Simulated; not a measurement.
**Ag2S (P2_1/c): the gap up the ladder of methods**

Aim: the gap of Ag2S (P2_1/c) at several levels of theory on one structure, with the time that each takes.

Program: an electronic-structure code. Level of theory: density functionals, hybrids and G0W0, plane waves, PAW. Results are calculated unless marked as measured.

Most raw output is cut from this account.

In doubt: one-shot GW on d or f shells is unsure (steps 6, 7, 8), so the values of those runs are not to be relied on; masses and optical values from hybrid runs of this build are listed as unsure (steps 7, 8), which bears on the screening that GW takes from such a start.

### Step 1. Starting point

The structure is monoclinic, space group P2_1/c (No. 14). The conventional cell has a = 4.231 Å, b = 6.930 Å, c = 8.290 Å, α = 90.00°, β = 110.70°, γ = 90.00°. Ag has 3 S at 2.48 to 3.03 Å nearest. Nearest to Ag lie 4 S at 2.55 to 2.99 Å. S has 7 Ag at 2.48 to 3.03 Å nearest. Farther neighbours and most contacts between anions are not listed.

The cell and positions come from the Crystallography Open Database and are kept as given unless a step says otherwise. The default PAW set here is soft_2. Its files were made with PBE.

### Step 2. LDA on the 6×4×4 mesh

The cheap functional maps the bands first; the places of the edges decide which points the dearer methods must see.

This step: DFT, LDA, plane waves, PAW.

The input, input.yaml:

```yaml
crystal:
  lattice:
    - [4.231, 0.0, 0.0]
    - [0.0, 6.93, 0.0]
    - [-2.9302236439, 0.0, 7.7552644279]
  atoms:
    - { symbol: Ag, position: [0.4562, 0.9831, 0.6925] }
    - { symbol: Ag, position: [0.5438, 0.4831, 0.8075] }
    - { symbol: Ag, position: [0.5438, 0.0169, 0.3075] }
    - { symbol: Ag, position: [0.4562, 0.5169, 0.1925] }
    - { symbol: Ag, position: [0.8535, 0.6787, 0.5638] }
    - { symbol: Ag, position: [0.1465, 0.1787, 0.9362] }
    - { symbol: Ag, position: [0.1465, 0.3213, 0.4362] }
    - { symbol: Ag, position: [0.8535, 0.8213, 0.0638] }
    - { symbol: S, position: [0.2388, 0.762, 0.8694] }
    - { symbol: S, position: [0.7612, 0.262, 0.6306] }
    - { symbol: S, position: [0.7612, 0.238, 0.1306] }
    - { symbol: S, position: [0.2388, 0.738, 0.3694] }
kpoints:
  mp_grid: { grid: [6, 4, 4] }
  band_path:
    path:
      - [0.0, 0.0, 0.0]
      - [0.0, 0.5, 0.0]
      - [0.0, 0.5, 0.5]
      - [0.0, 0.0, 0.5]
      - [0.0, 0.0, 0.0]
      - [-0.5, 0.0, 0.5]
      - [-0.5, 0.5, 0.5]
      - [0.0, 0.5, 0.0]
      - [-0.5, 0.5, 0.0]
      - [-0.5, 0.0, 0.0]
      - [0.0, 0.0, 0.0]
    npoints: 10
hamiltonian:
  xc: lda
scf:
  occupations: { method: fermi_dirac, width: 0.02 }
  n_extra_bands: 8
output:
  eigenvalues: true
  write_density: true
  write_potential: true
  elf: true
  volumetric_format: npy
```

Run with:

```bash
dft run input.yaml --threads 3 --pin off --max-ram 92160MiB --backend cuda --events-out ev --progress --plain --runs-dir out --devices 1 --max-vram 13GiB
```

It took 20 s on 1 × NVIDIA H100 80GB HBM3 (shared by 6 runs) with 3 threads of AMD EPYC 7R13 (Zen 3), shared host; peak memory 1.3 GiB; 43 s of CPU time.

Numbers from this step:

- filled bands: 88
- gap: 0.5727 eV
- valence top at: k = (-0.100, 0.000, 0.000)
- conduction bottom at: Γ
- least direct gap: 0.6026 eV

The gap is indirect, with the least direct gap 0.03 eV higher.

### Step 3. LDA+SOC on the 6×4×4 mesh

Spin-orbit coupling can split or shift the edges; a non-collinear run measures by how much.

This step: DFT, LDA with spin-orbit coupling, plane waves, PAW.

input.yaml, as its differences from that of step 2:

```diff
@@ -26,10 +26,8 @@
       - [0.0, 0.0, 0.5]
-      - [0.0, 0.0, 0.0]
       - [-0.5, 0.0, 0.5]
       - [-0.5, 0.5, 0.5]
-      - [0.0, 0.5, 0.0]
       - [-0.5, 0.5, 0.0]
       - [-0.5, 0.0, 0.0]
-      - [0.0, 0.0, 0.0]
-    npoints: 10
+      - [-0.1, 0.0, 0.0]
+    npoints: 1
 hamiltonian:
@@ -38,8 +36,7 @@
   occupations: { method: fermi_dirac, width: 0.02 }
-  n_extra_bands: 8
+  n_extra_bands: 16
+magnetization:
+  noncollinear: true
+  spin_orbit: true
 output:
   eigenvalues: true
-  write_density: true
-  write_potential: true
-  elf: true
-  volumetric_format: npy
```

It took 23 s on 1 × NVIDIA H100 80GB HBM3 (shared by 6 runs) with 3 threads; peak memory 1.3 GiB.

This step gave:

```yaml
gap: 0.5714 eV
valence_top_at: k = (-0.100, 0.000, 0.000)
conduction_bottom_at: Γ
least_direct_gap: 0.5934 eV
```

The gap is that of LDA.

### Step 4. HSE06 on the 4×2×2 mesh

The screened hybrid is the usual rung above semilocal functionals: a quarter of exact exchange, cut off beyond a few ångström.

This step: DFT, HSE06, plane waves, PAW.

input.yaml, as its differences from that of step 3:

```diff
@@ -19,3 +19,3 @@
 kpoints:
-  mp_grid: { grid: [6, 4, 4] }
+  mp_grid: { grid: [4, 2, 2] }
   band_path:
@@ -33,10 +33,11 @@
 hamiltonian:
-  xc: lda
+  xc: hse06
 scf:
-  occupations: { method: fermi_dirac, width: 0.02 }
-  n_extra_bands: 16
-magnetization:
-  noncollinear: true
-  spin_orbit: true
+  occupations: { method: fixed }
+  n_extra_bands: 8
 output:
   eigenvalues: true
+  write_density: true
+  write_potential: true
+  elf: true
+  volumetric_format: npy
```

Wall time 46 s (1 × NVIDIA H100 80GB HBM3 (shared by 6 runs) with 3 threads); peak memory 1.6 GiB; 79 s of CPU time.

This step gave:

| Quantity | Value |
| --- | --- |
| gap | 1.279 eV |
| valence top at | k = (-0.100, 0.000, 0.000) |
| conduction bottom at | Γ |
| least direct gap | 1.296 eV |

The gap stands +0.71 eV against LDA.

### Step 5. PBE0 on the 4×2×2 mesh

PBE0 differs from HSE06 by long-range exchange, so the pair shows what that tail is worth.

This step: DFT, PBE0, plane waves, PAW.

input.yaml, as its differences from that of step 4:

```diff
@@ -33,3 +33,3 @@
 hamiltonian:
-  xc: hse06
+  xc: pbe0
 scf:
@@ -39,5 +39 @@
   eigenvalues: true
-  write_density: true
-  write_potential: true
-  elf: true
-  volumetric_format: npy
```

The job ended after 48 s (1 × NVIDIA H100 80GB HBM3 (shared by 6 runs) with 3 threads; peak memory 1.6 GiB; 62 s of CPU time).

This step gave:

* gap: 1.933 eV
* valence top at: k = (-0.100, 0.000, 0.000)
* conduction bottom at: Γ
* least direct gap: 1.950 eV

The gap stands +1.36 eV against LDA.

### Step 6. G0W0@LDA, 4×2×2 mesh, 1045 empty bands, screening to 160 eV

G0W0 replaces the xc potential by the self-energy, built once from these orbitals. Only a window of levels is corrected, while the sums run over the empty bands that the input names.

This step: G0W0 on LDA, plane waves, PAW.

input.yaml, as its differences from that of step 5:

```diff
@@ -20,20 +20,11 @@
   mp_grid: { grid: [4, 2, 2] }
-  band_path:
-    path:
-      - [0.0, 0.0, 0.0]
-      - [0.0, 0.5, 0.0]
-      - [0.0, 0.5, 0.5]
-      - [0.0, 0.0, 0.5]
-      - [-0.5, 0.0, 0.5]
-      - [-0.5, 0.5, 0.5]
-      - [-0.5, 0.5, 0.0]
-      - [-0.5, 0.0, 0.0]
-      - [-0.1, 0.0, 0.0]
-    npoints: 1
 hamiltonian:
-  xc: pbe0
+  xc: lda
 scf:
   occupations: { method: fixed }
-  n_extra_bands: 8
-output:
-  eigenvalues: true
+gw:
+  n_empty_bands: 1045
+  ecut_chi: 160.0
+  qp_bands: [v4, c4]
+  qp_kpoints: band_edges
+  screening: { model: contour_deformation }
```

The job ended after 2.6 min (1 × NVIDIA H100 80GB HBM3 (shared by 6 runs) with 3 threads; peak memory 4.4 GiB; 5 min of CPU time).

Numbers from this step:

* bands summed: 1133
* RPA ε∞ on this mesh (eigenvalues): 15.78, 16.85, 23.84
* plane waves in the screening matrix: 1043
* G0W0 gap on the mesh: 0.9785 eV
* k of the valence top: 0, 0, 0
* k of the conduction bottom: 0, 0, 0
* starting gap on the mesh: 0.5986 eV
* least direct G0W0 gap on the computed points: 0.9785 eV

The gap on the mesh goes from 0.60 eV to 0.98 eV, a correction of +0.38 eV. Between the two edge states, bare exchange in place of the xc potential would open the gap by 4.71 eV, and correlation takes back 4.33 eV. The start differs from the 0.57 eV found before because this mesh misses an edge.

### Step 7. G0W0@HSE06, 4×2×2 mesh, 1045 empty bands, screening to 160 eV

One-shot GW remembers its start. Another functional's orbitals and levels show by how much.

This step: G0W0 on HSE06, plane waves, PAW.

input.yaml, as its differences from that of step 6:

```diff
@@ -21,3 +21,3 @@
 hamiltonian:
-  xc: lda
+  xc: hse06
 scf:
```

Wall time 5.1 min (1 × NVIDIA H100 80GB HBM3 (shared by 6 runs) with 3 threads); peak memory 4.7 GiB; 7.4 min of CPU time.

Numbers from this step:

```yaml
bands_summed: 1133
rpa_eps_infinity_on_this_mesh_eigenvalues: 8.007, 8.930, 9.860
plane_waves_in_the_screening_matrix: 1043
g0w0_gap_on_the_mesh: 1.399 eV
k_of_the_valence_top: 0, 0, 0
k_of_the_conduction_bottom: 0, 0, 0
starting_gap_on_the_mesh: 1.296 eV
least_direct_g0w0_gap_on_the_computed_points: 1.399 eV
```

Against the run with 4×2×2 mesh, 1045 empty bands, screening to 160 eV on LDA, the gap moves by +0.42 eV, while the start moved by +0.70 eV.

### Step 8. G0W0@PBE0, 4×2×2 mesh, 1045 empty bands, screening to 160 eV

This step: G0W0 on PBE0, plane waves, PAW.

input.yaml, as its differences from that of step 7:

```diff
@@ -21,3 +21,3 @@
 hamiltonian:
-  xc: hse06
+  xc: pbe0
 scf:
```

It took 6.4 min on 1 × NVIDIA H100 80GB HBM3 (shared by 6 runs) with 3 threads; peak memory 4.7 GiB; 9.2 min of CPU time.

Numbers from this step:

```
bands summed                                 : 1133
RPA ε∞ on this mesh (eigenvalues)            : 6.867, 7.541, 7.995
plane waves in the screening matrix          : 1043
G0W0 gap on the mesh                         : 1.558 eV
k of the valence top                         : 0, 0, 0
k of the conduction bottom                   : 0, 0, 0
starting gap on the mesh                     : 1.950 eV
least direct G0W0 gap on the computed points : 1.558 eV
```

Against the run with 4×2×2 mesh, 1045 empty bands, screening to 160 eV on HSE06, the gap moves by +0.16 eV, while the start moved by +0.65 eV.

### Step 9. The ladder

Times are wall times on 1 × NVIDIA H100 80GB HBM3 (shared by 6 runs) with 3 threads of AMD EPYC 7R13 (Zen 3), shared host, good to a factor of about two. G0W0 rows are gaps on the mesh, lowered by the amount that the mesh misses the start's edges, a rough step that assumes the same correction there, and left as they are where G0W0 moved an edge. Each GW time includes its own self-consistent start, and the row with a band path holds that path's cost.

```
     level   mesh  empty bands, cutoff  gap (eV)  least direct gap (eV)     time
       LDA  6×4×4                    -      0.57                   0.60     20 s
   LDA+SOC  6×4×4                    -      0.57                   0.59     23 s
     HSE06  4×2×2                    -      1.28                   1.30     46 s
      PBE0  4×2×2                    -      1.93                   1.95     48 s
  G0W0@LDA  4×2×2         1045, 160 eV      0.95                      -  2.6 min
G0W0@HSE06  4×2×2         1045, 160 eV      1.38                      -  5.1 min
 G0W0@PBE0  4×2×2         1045, 160 eV      1.54                      -  6.4 min
```

### Step 10. Results

| Quantity | Value |
| --- | --- |
| LDA | 0.57 eV |
| LDA+SOC | 0.57 eV |
| HSE06 | 1.28 eV |
| PBE0 | 1.93 eV |
| G0W0@LDA | 0.95 eV (1133 bands) |
| G0W0@HSE06 | 1.38 eV (1133 bands) |
| G0W0@PBE0 | 1.54 eV (1133 bands) |
| how G0W0 is read | gap on the mesh, lowered by the amount that the mesh misses the start's edges, a rough step that assumes the same correction there |
| known limits | not at the basis limit; d shell near the gap, gap tends to lie low; no spin-orbit coupling; coarse k mesh |

What this shows: No functional comes within 0.25 eV of G0W0@LDA. Of the functionals, HSE06 lies nearest G0W0@LDA (+0.33 eV), at 0.30 times its time. The G0W0 values span 0.59 eV over their starting points, which themselves span 1.36 eV. PBE0 lies 0.65 eV above HSE06, from the long-range exchange that HSE06 screens away. Spin-orbit coupling changes the LDA gap by −0.001 eV; only rows marked SOC hold it. Bands and cutoff are finite, so the gap is not at the basis limit. The miss can reach some tenths of an eV and take either sign; the mesh is an error of its own. The 4×2×2 mesh is coarse for this cell (its supercell is 14 Å along the shortest edge). The RPA ε∞ on it, from the LDA start, is 15.78, 16.85 and 23.84; such meshes misread the long-range screening, most where the gap is narrow. The program warns that the mesh is coarse for exact exchange, which bears on the hybrid start's gap. A d shell, filled or nearly so, lies near the gap. One-shot GW converges very slowly in bands there, not always from below, and on a semilocal start the gap tends to come out low; starts rich in exact exchange can overshoot instead.

[Paths, hosts, dates, memory and timing lines, banners, echoed tables and standing remarks are left out of the program output.]

[Logs are printed without paths, hosts, clocks, repeated set-up lines and the standing remarks that a program may print on its own settings, such as how far it seeks lower states.]

[Runs of the session that timed out or met a known fault of the program may be left out.]

[Cells called generated may have been cut or substituted from an entry of the Crystallography Open Database or the Materials Project.]

[Hosts, paths, dates, database ids (printed as entryN), source tags and the programs' standing remarks are cut or masked in the printed files.]
